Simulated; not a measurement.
# The substitutional impurity Br_F in Cs2SiF6 (Fm-3m) at charge +1, part 2 of 3

Aim: the structure, spin and electronic states of Br_F in Cs2SiF6 (Fm-3m) with charge +1. The model is a cell of 36 host atoms with 1 F taken out and 1 Br put in.

Plane-wave PAW DFT, PBEsol; relaxation and single points of a defect supercell at fixed charge in a uniform background.

So far. Step 2 (Geometry, PBEsol): After 100 cycles the residual stands at 0.0090, against 0.44 at cycle 51 and a least value of 0.0072. The cap of 100 cycles in the input ended the loop.

### Step 3. Geometry

Level of this step: plane-wave PAW DFT, PBEsol; relaxation of all atoms of a defect supercell at fixed charge in a uniform background.

Each atom starts 0.08 Å or so off its site in a random direction: a symmetric start keeps its symmetry, and would miss off-centre moves and Jahn–Teller distortions. Forces are taken at one point at (¼, ¼, ¼). The cell holds 1 electron fewer than the neutral one, with a uniform background that keeps it neutral on the whole. The electron count is odd, so at least one spin is unpaired; this run locks the moment at 1 μB.

The mend: a small smearing, so that levels that cross can share an electron.

qp1_M1.relax_smeared/input.yaml reads:

```yaml
crystal:
  lattice:
    - [8.845254, 0.0, 0.0]
    - [0.0, 8.845254, 0.0]
    - [0.0, 0.0, 8.845254]
  atoms:
    - { symbol: Cs, position: [0.25, 0.25, 0.75] }
    - { symbol: Cs, position: [0.25, 0.75, 0.25] }
    - { symbol: Cs, position: [0.75, 0.25, 0.25] }
    - { symbol: Cs, position: [0.75, 0.75, 0.75] }
    - { symbol: Cs, position: [0.25, 0.25, 0.25] }
    - { symbol: Cs, position: [0.25, 0.75, 0.75] }
    - { symbol: Cs, position: [0.75, 0.25, 0.75] }
    - { symbol: Cs, position: [0.75, 0.75, 0.25] }
    - { symbol: Si, position: [0.0, 0.0, 0.0] }
    - { symbol: Si, position: [0.0, 0.5, 0.5] }
    - { symbol: Si, position: [0.5, 0.0, 0.5] }
    - { symbol: Si, position: [0.5, 0.5, 0.0] }
    - { symbol: F, position: [0.0, 0.30692113, 0.5] }
    - { symbol: F, position: [0.0, 0.80692113, 0.0] }
    - { symbol: F, position: [0.5, 0.30692113, 0.0] }
    - { symbol: F, position: [0.5, 0.80692113, 0.5] }
    - { symbol: F, position: [0.0, 0.0, 0.19307887] }
    - { symbol: F, position: [0.0, 0.5, 0.69307887] }
    - { symbol: F, position: [0.5, 0.0, 0.69307887] }
    - { symbol: F, position: [0.5, 0.5, 0.19307887] }
    - { symbol: F, position: [0.0, 0.0, 0.80692113] }
    - { symbol: F, position: [0.0, 0.5, 0.30692113] }
    - { symbol: F, position: [0.5, 0.0, 0.30692113] }
    - { symbol: F, position: [0.5, 0.5, 0.80692113] }
    - { symbol: F, position: [0.0, 0.19307887, 0.0] }
    - { symbol: F, position: [0.0, 0.69307887, 0.5] }
    - { symbol: F, position: [0.5, 0.19307887, 0.5] }
    - { symbol: F, position: [0.5, 0.69307887, 0.0] }
    - { symbol: F, position: [0.30692113, 0.0, 0.5] }
    - { symbol: F, position: [0.30692113, 0.5, 0.0] }
    - { symbol: F, position: [0.80692113, 0.0, 0.0] }
    - { symbol: F, position: [0.80692113, 0.5, 0.5] }
    - { symbol: F, position: [0.19307887, 0.0, 0.0] }
    - { symbol: F, position: [0.19307887, 0.5, 0.5] }
    - { symbol: F, position: [0.69307887, 0.0, 0.5] }
    - { symbol: F, position: [0.69307887, 0.5, 0.0] }
  supercell: [1, 1, 1]
  defects: [{ substitution: { at: 15, symbol: Br } }]
total_charge: 1
basis:
  ecutwfc: 420
  xc_grid: 2
hamiltonian:
  xc: pbesol
kpoints:
  mp_grid: { grid: [1, 1, 1], shift: [0.25, 0.25, 0.25] }
magnetization:
  spin_polarized: true
  initial_magnetization: 1
  spin_locking: { lock_magnetization: hard }
scf:
  occupations: { method: fermi_dirac, width: 0.01 }
  max_iter: 100
output:
  forces: true
  charged_corrections: { epsilon: 2.06, static_epsilon: 5.66 }
relax:
  f_tol: 0.02
  max_steps: 80
  random_displacement: { amplitude: 0.08, seed: 3943 }
checkpoint:
  write: "../qp1_M1.relax_smeared.run"
  compress: false
  write_wavefunctions: true
  write_every: 100000
```

Run with:

```bash
$ dft run input.yaml --threads 4 --pin off --max-ram 13189MiB --backend cpu --events-out ev --progress --plain --runs-dir out
```

Numbers of over 12 decimals in the logs are rounded to 6 here.

The program printed:

```text
[...]
Crystal: 36 atoms, lattice volume = 692.040 Å³
Basis set: ecut = 420 eV, 13517 PW (Γ), exchange–correlation on 120×120×120 points (8 copies of the dense FFT grid, shifted against one another)
Bands: 164, of which v1, the nominal top of the filled ones, is band 128 counted from 1 (127 counted from 0)
Symmetry: 1 space group operations
k-points: 1
[...]
Starting moments: Σ|m| = 1 μB on 36 of 36 sites
[...]
SCF iter   1: F=—  HF=-68385.777546 eV  |F-HF|=—  |Δ(HF+E_count)|=         —  Δρ=4.45e-2 (↑3.90e-2 ↓4.45e-2)  dr2=6.45e1  dr2_m=4.75e-1  M=1.000 μB ∫|m|=1.066 μB  β_m=0.30  ethr=3.10e-3  ⟨swp⟩=7.0  Hψ=1502  notcnv=0  defer=36
[...]
SCF iter  27: F=-68362.469442 eV  HF=-68362.469442 eV  |F-HF|=9.34e-8  |Δ(HF+E_count)|=   4.83e-9  Δρ=3.49e-6 (↑5.58e-7 ↓3.49e-6)  dr2=1.17e-7  dr2_m=1.89e-8  M=1.000 μB ∫|m|=1.055 μB  ethr=1.59e-10  ⟨swp⟩=2.0  Hψ=438  notcnv=0
SCF 1 converged in 27 iterations: F = -68362.469442 eV  dr2 = 1.17e-7
[...]
relax step   1: F+E_penalty+E_count = -68362.46944192 eV  Δ(F+E_penalty+E_count) = +0.000e0 eV  max|allowed force component| = 2.017e1 eV/Å  Δτ_max = 0.0000 Å  (27 SCF iters, dr2 threshold 1.00e-5 eV, accepted)
[... the SCF cycles and remarks between the steps are left out from here to the last step ...]
relax step   2: F+E_penalty+E_count = -68366.29710760 eV  Δ(F+E_penalty+E_count) = -3.828e0 eV  max|allowed force component| = 6.320e0 eV/Å  Δτ_max = 0.1949 Å  (28 SCF iters, dr2 threshold 1.00e-4 eV, accepted)
relax step   3: F+E_penalty+E_count = -68368.29369163 eV  Δ(F+E_penalty+E_count) = -1.997e0 eV  max|allowed force component| = 2.357e0 eV/Å  Δτ_max = 0.1945 Å  (18 SCF iters, dr2 threshold 1.00e-4 eV, accepted)
relax step   4: F+E_penalty+E_count = -68368.84688636 eV  Δ(F+E_penalty+E_count) = -5.532e-1 eV  max|allowed force component| = 1.186e0 eV/Å  Δτ_max = 0.1932 Å  (10 SCF iters, dr2 threshold 1.00e-4 eV, accepted)
relax step   5: F+E_penalty+E_count = -68369.01421881 eV  Δ(F+E_penalty+E_count) = -1.673e-1 eV  max|allowed force component| = 8.383e-1 eV/Å  Δτ_max = 0.2000 Å  (10 SCF iters, dr2 threshold 1.00e-4 eV, accepted)
relax step   6: F+E_penalty+E_count = -68369.13579433 eV  Δ(F+E_penalty+E_count) = -1.216e-1 eV  max|allowed force component| = 5.936e-1 eV/Å  Δτ_max = 0.2000 Å  (7 SCF iters, dr2 threshold 1.00e-4 eV, accepted)
relax step   7: F+E_penalty+E_count = -68369.20092038 eV  Δ(F+E_penalty+E_count) = -6.513e-2 eV  max|allowed force component| = 4.636e-1 eV/Å  Δτ_max = 0.1904 Å  (7 SCF iters, dr2 threshold 1.00e-4 eV, accepted)
relax step   8: F+E_penalty+E_count = -68369.25314050 eV  Δ(F+E_penalty+E_count) = -5.222e-2 eV  max|allowed force component| = 2.718e-1 eV/Å  Δτ_max = 0.1642 Å  (7 SCF iters, dr2 threshold 1.00e-4 eV, accepted)
relax step   9: F+E_penalty+E_count = -68369.29571179 eV  Δ(F+E_penalty+E_count) = -4.257e-2 eV  max|allowed force component| = 1.769e-1 eV/Å  Δτ_max = 0.1934 Å  (8 SCF iters, dr2 threshold 2.54e-5 eV, accepted)
relax step  10: F+E_penalty+E_count = -68369.30740565 eV  Δ(F+E_penalty+E_count) = -1.169e-2 eV  max|allowed force component| = 1.270e-1 eV/Å  Δτ_max = 0.1946 Å  (8 SCF iters, dr2 threshold 1.08e-5 eV, accepted)
relax step  11: F+E_penalty+E_count = -68369.30698510 eV  Δ(F+E_penalty+E_count) = +4.206e-4 eV  max|allowed force component| = 1.167e-1 eV/Å  Δτ_max = 0.0719 Å  (8 SCF iters, dr2 threshold 6.83e-6 eV, rejected (line search))
relax step  12: F+E_penalty+E_count = -68369.31198659 eV  Δ(F+E_penalty+E_count) = -4.581e-3 eV  max|allowed force component| = 5.228e-2 eV/Å  Δτ_max = 0.0360 Å  (9 SCF iters, accepted)
relax step  13: F+E_penalty+E_count = -68369.31208692 eV  Δ(F+E_penalty+E_count) = -1.003e-4 eV  max|allowed force component| = 6.121e-2 eV/Å  Δτ_max = 0.0526 Å  (9 SCF iters, dr2 threshold 4.63e-7 eV, accepted)
relax step  14: F+E_penalty+E_count = -68369.31392510 eV  Δ(F+E_penalty+E_count) = -1.838e-3 eV  max|allowed force component| = 2.702e-2 eV/Å  Δτ_max = 0.0297 Å  (8 SCF iters, dr2 threshold 6.35e-7 eV, accepted)
SCF iter   1: F=—  HF=-68369.314686 eV  |F-HF|=—  |Δ(HF+E_count)|=         —  Δρ=2.81e-4 (↑2.69e-4 ↓2.81e-4)  dr2=1.14e-3  dr2_m=2.51e-5  M=1.000 μB ∫|m|=1.075 μB  β_m=0.30  ethr=4.43e-6  ⟨swp⟩=5.0  Hψ=922  notcnv=0  defer=64
[...]
SCF iter   7: F=-68369.314111 eV  HF=-68369.314111 eV  |F-HF|=1.15e-9  |Δ(HF+E_count)|=   2.29e-8  Δρ=7.83e-7 (↑5.72e-7 ↓7.83e-7)  dr2=7.53e-9  dr2_m=6.34e-10  M=1.000 μB ∫|m|=1.075 μB  ethr=2.61e-11  ⟨swp⟩=2.0  Hψ=991  notcnv=0
SCF 15 converged in 7 iterations: F = -68369.314111 eV  dr2 = 7.53e-9
relax step  15: F+E_penalty+E_count = -68369.31411140 eV  Δ(F+E_penalty+E_count) = -1.863e-4 eV  max|allowed force component| = 1.342e-2 eV/Å  Δτ_max = 0.0076 Å  (7 SCF iters, accepted)
NSCF: frozen V_eff on 1 k-points
the band table was solved once a step of the walk had ended and its energy, with any forces and stress, was formed, with the checks that follow a solve (1539 applications of the Hamiltonian). They found nothing against the state; [...]
SCF converged after 7 iterations
Stability checked in part: among states of this total moment the steps that led to this state did not find it unstable. No probe was made; neither looks for a lower state of another moment (fixed_total_moment; see scf.lower_state_search)
Magnetization: 1.0000 μB (128.0000 up, 127.0000 down)
Absolute magnetization: 1.0622 μB (∫|ρ↑−ρ↓|, with the PAW one-centre terms)
[...]
Per-site moments (μB) at R_I (Å): [(5.580737119542814e-5, 1.257547), (0.00586792, 1.236117), (0.000151449, 1.259064), [... 33 left out ...]
Free energy (F): -68369.314111 eV
[...]
Internal energy: -68369.314111 eV  (E = F + TS)
E sigma→0 (E₀):  -68369.314111 eV
Entropy (-TS):   -0.000001 eV (-0.000 meV/atom)
Fermi energy:    2.393554 (↑ 5.241850, ↓ 2.393554) eV
[...]
--- Forces (eV/Å), atoms counted from 1 ---
  atom   1  Cs     0.00094067    -0.00124214     0.00157944
  atom   2  Cs    -0.00347149    -0.00153227    -0.00224878
  atom   3  Cs     0.00011439     0.00074017    -0.00262961
  atom   4  Cs     0.00274588     0.00034132     0.00541763
  atom   5  Cs     0.00031957    -0.00003115    -0.00121524
  atom   6  Cs    -0.00227111    -0.00131307     0.00218961
  atom   7  Cs     0.00012185    -0.00024314     0.00317973
  atom   8  Cs     0.00424349    -0.00044106    -0.00551472
  atom   9  Si    -0.01341505     0.00053825     0.00077524
  atom  10  Si    -0.01249357     0.00305918     0.00373260
  atom  11  Si    -0.00629495     0.00123449     0.00332686
  atom  12  Si     0.00026437    -0.01035706    -0.00006368
  atom  13  F      0.00374704    -0.00225988    -0.00076887
  atom  14  F      0.00173800     0.00084979    -0.00001263
  atom  15  F     -0.00028225     0.00391670     0.00054551
  atom  16  Br    -0.00513868    -0.00372553     0.00437597
  atom  17  F      0.00147323    -0.00074241     0.00234738
  atom  18  F      0.00100319     0.00066223    -0.00367841
  atom  19  F      0.00032604    -0.00182620    -0.00353850
  atom  20  F      0.00080910     0.00019910     0.00649108
  atom  21  F      0.00080462    -0.00039919    -0.00327584
  atom  22  F      0.00196494     0.00080449     0.00152415
  atom  23  F      0.00007475    -0.00142302     0.00190215
  atom  24  F      0.00032993     0.00144773    -0.00894714
  atom  25  F      0.00051463    -0.00124497    -0.00025921
  atom  26  F      0.00334346     0.00018349    -0.00117584
  atom  27  F      0.00026214     0.00048206    -0.00145067
  atom  28  F     -0.00058609     0.00238233    -0.00021044
  atom  29  F      0.00140579     0.00603832     0.00015230
  atom  30  F      0.00281121     0.00112551     0.00034783
  atom  31  F      0.00249321    -0.00051762    -0.00031538
  atom  32  F      0.00308912     0.00249097    -0.00126713
  atom  33  F      0.00325406    -0.00124605    -0.00010452
  atom  34  F      0.00288913     0.00045471    -0.00069788
  atom  35  F      0.00481775     0.00074948    -0.00024272
  atom  36  F     -0.00189091     0.00088258    -0.00030056
  max |Σ_I F_I| component: 5.74e-5 eV/Å
--- Charged-cell corrections in eV (Makov–Payne, q = +1.000 e, ε = 5.660) ---
  F (periodic)     = -68369.314111  (uncorrected; the corrections below are reported, never added to it)
  E_corr1          = +0.408037  (monopole, q²α_M/2εL)
  F Makov-Payne    = -68368.906074  (F + E_corr1; no measured alignment; for a localised charge, not one spread in a band: unchecked)
  no potential alignment in this run, which stands beside a crystal: run the host's input off dft write-host-input, and read the two finished runs by dft place-levels (neither reads a slab, a wire or a sheet, whose cell leaves a vacuum)
--- Band table (eV) ---
[...]
--- Relaxed structure (15 steps of the walk, 14 accepted, 0 SCFs on fresh bases) ---
  F+E_penalty+E_count = -68369.31411140 eV   max|allowed force component| = 1.342e-2 eV/Å
  atoms:
    - { symbol: Cs, position: [0.243973, 0.265153, 0.753450] }
    - { symbol: Cs, position: [0.242470, 0.751290, 0.233381] }
    - { symbol: Cs, position: [0.755299, 0.261027, 0.243821] }
    - { symbol: Cs, position: [0.764092, 0.758143, 0.773955] }
    - { symbol: Cs, position: [0.244220, 0.264611, 0.247410] }
    - { symbol: Cs, position: [0.241738, 0.751701, 0.767031] }
    - { symbol: Cs, position: [0.754858, 0.260729, 0.756430] }
    - { symbol: Cs, position: [0.763802, 0.758185, 0.226857] }
    - { symbol: Si, position: [0.006555, 0.017413, 0.000432] }
    - { symbol: Si, position: [-0.006317, 0.515176, 0.500042] }
    - { symbol: Si, position: [0.505133, 0.011279, 0.500290] }
    - { symbol: Si, position: [0.499546, 0.495910, 0.000289] }
    - { symbol: F, position: [-0.007635, 0.322642, 0.500029] }
    - { symbol: F, position: [0.007033, 0.822757, 0.000491] }
    - { symbol: F, position: [0.499291, 0.302666, 0.000276] }
    - { symbol: Br, position: [0.518529, 0.626104, 0.500466] }
    - { symbol: F, position: [0.005894, 0.015854, 0.193072] }
    - { symbol: F, position: [-0.008534, 0.513407, 0.692690] }
    - { symbol: F, position: [0.505764, -0.014835, 0.686628] }
    - { symbol: F, position: [0.499611, 0.494533, 0.191406] }
    - { symbol: F, position: [0.005974, 0.015767, 0.807767] }
    - { symbol: F, position: [-0.007280, 0.513575, 0.307418] }
    - { symbol: F, position: [0.505948, -0.014141, 0.313879] }
    - { symbol: F, position: [0.498597, 0.494538, 0.809210] }
    - { symbol: F, position: [0.004982, 0.210065, 0.000351] }
    - { symbol: F, position: [-0.010615, 0.706071, 0.500160] }
    - { symbol: F, position: [0.495217, 0.194767, 0.500641] }
    - { symbol: F, position: [0.499494, 0.689430, 0.000272] }
    - { symbol: F, position: [0.326034, -0.042941, 0.500120] }
    - { symbol: F, position: [0.305141, 0.497305, 0.000742] }
    - { symbol: F, position: [0.813322, 0.015480, 0.000408] }
    - { symbol: F, position: [0.795593, 0.510692, 0.499251] }
    - { symbol: F, position: [0.198944, 0.016760, 0.000423] }
    - { symbol: F, position: [0.186852, 0.515618, 0.500730] }
    - { symbol: F, position: [0.688601, -0.022908, 0.500312] }
    - { symbol: F, position: [0.693572, 0.497108, -0.000171] }
```

Wall time 2.8 min (4 threads of Arm Neoverse V2, shared host); peak memory 1.5 GiB.

The steps of the relaxation:

```
step  energy less that of the first step (eV)  largest force component (eV/Å)
   1                                   0.0000                         20.1676
   2                                  -3.8277                          6.3202
   3                                  -5.8243                          2.3570
   4                                  -6.3774                          1.1858
   5                                  -6.5448                          0.8383
   6                                  -6.6664                          0.5936
   7                                  -6.7315                          0.4636
   8                                  -6.7837                          0.2718
   9                                  -6.8263                          0.1769
  10                                  -6.8380                          0.1270
  11                                  -6.8375                          0.1167
  12                                  -6.8425                          0.0523
  13                                  -6.8426                          0.0612
  14                                  -6.8445                          0.0270
  15                                  -6.8447                          0.0134
```

Relaxation step 11 was tried and not accepted.

The atoms that moved most (Å, from the sites as typed, ahead of the random displacement, the mean shift of all atoms taken out):

```
atom      dx      dy      dz  length
Br16   0.155  -1.597   0.002   1.605
 F29   0.160  -0.378  -0.001   0.410
 Cs4   0.116   0.074   0.209   0.251
 Cs8   0.113   0.075  -0.207   0.248
 F35  -0.048  -0.200   0.000   0.206
 Cs6  -0.082   0.017   0.148   0.170
 Cs2  -0.075   0.014  -0.149   0.168
 Si9   0.049   0.156   0.001   0.164
```

The relaxed structure:

```xyz
36
Lattice="8.8453 0.0000 0.0000 0.0000 8.8453 0.0000 0.0000 0.0000 8.8453" Properties=species:S:1:pos:R:3 pbc="T T T"
Cs    2.1580    2.3453    6.6645
Cs    2.1447    6.6453    2.0643
Cs    6.6808    2.3088    2.1567
Cs    6.7586    6.7060    6.8458
Cs    2.1602    2.3406    2.1884
Cs    2.1382    6.6490    6.7846
Cs    6.6769    2.3062    6.6908
Cs    6.7560    6.7063    2.0066
Si    0.0580    0.1540    0.0038
Si   -0.0559    4.5569    4.4230
Si    4.4680    0.0998    4.4252
Si    4.4186    4.3865    0.0026
F    -0.0675    2.8539    4.4229
F     0.0622    7.2775    0.0043
F     4.4164    2.6772    0.0024
Br    4.5865    5.5381    4.4267
F     0.0521    0.1402    1.7078
F    -0.0755    4.5412    6.1270
F     4.4736   -0.1312    6.0734
F     4.4192    4.3743    1.6930
F     0.0528    0.1395    7.1449
F    -0.0644    4.5427    2.7192
F     4.4752   -0.1251    2.7763
F     4.4102    4.3743    7.1577
F     0.0441    1.8581    0.0031
F    -0.0939    6.2454    4.4240
F     4.3803    1.7228    4.4283
F     4.4181    6.0982    0.0024
F     2.8838   -0.3798    4.4237
F     2.6991    4.3988    0.0066
F     7.1940    0.1369    0.0036
F     7.0372    4.5172    4.4160
F     1.7597    0.1482    0.0037
F     1.6528    4.5608    4.4291
F     6.0909   -0.2026    4.4254
F     6.1348    4.3970   -0.0015
```

The largest force component ends at 0.0134 eV/Å, within the tolerance of 0.02 eV/Å. The energy fell by 6.84 eV, counted from the randomly displaced start.

Neighbours of Br16 at the end:

```
atom  distance (Å)
 F32         2.655
 F24         2.974
 F20         2.976
 F34         3.092
 F29         3.387
Si11         3.409
 F35         3.450
 Cs8         3.454
 Cs4         3.455
```

Among the bonds that opened: Si11–Br16 1.71 to 3.41 Å.

[end of part 2 of 3]

[Logs are printed without paths, hosts, clocks, repeated set-up lines and the standing remarks that a program may print on its own settings, such as how far it seeks lower states.]

[Hosts, paths, dates, database ids (printed as entryN), source tags and the programs' standing remarks are cut or masked in the printed files.]

[A defect's name tells the site on which it was built; relaxed atoms can leave that site.]

[For some hosts the program warned that the k-mesh of the response run may be too coarse for force constants and the static dielectric constant; such warnings are not shown here.]
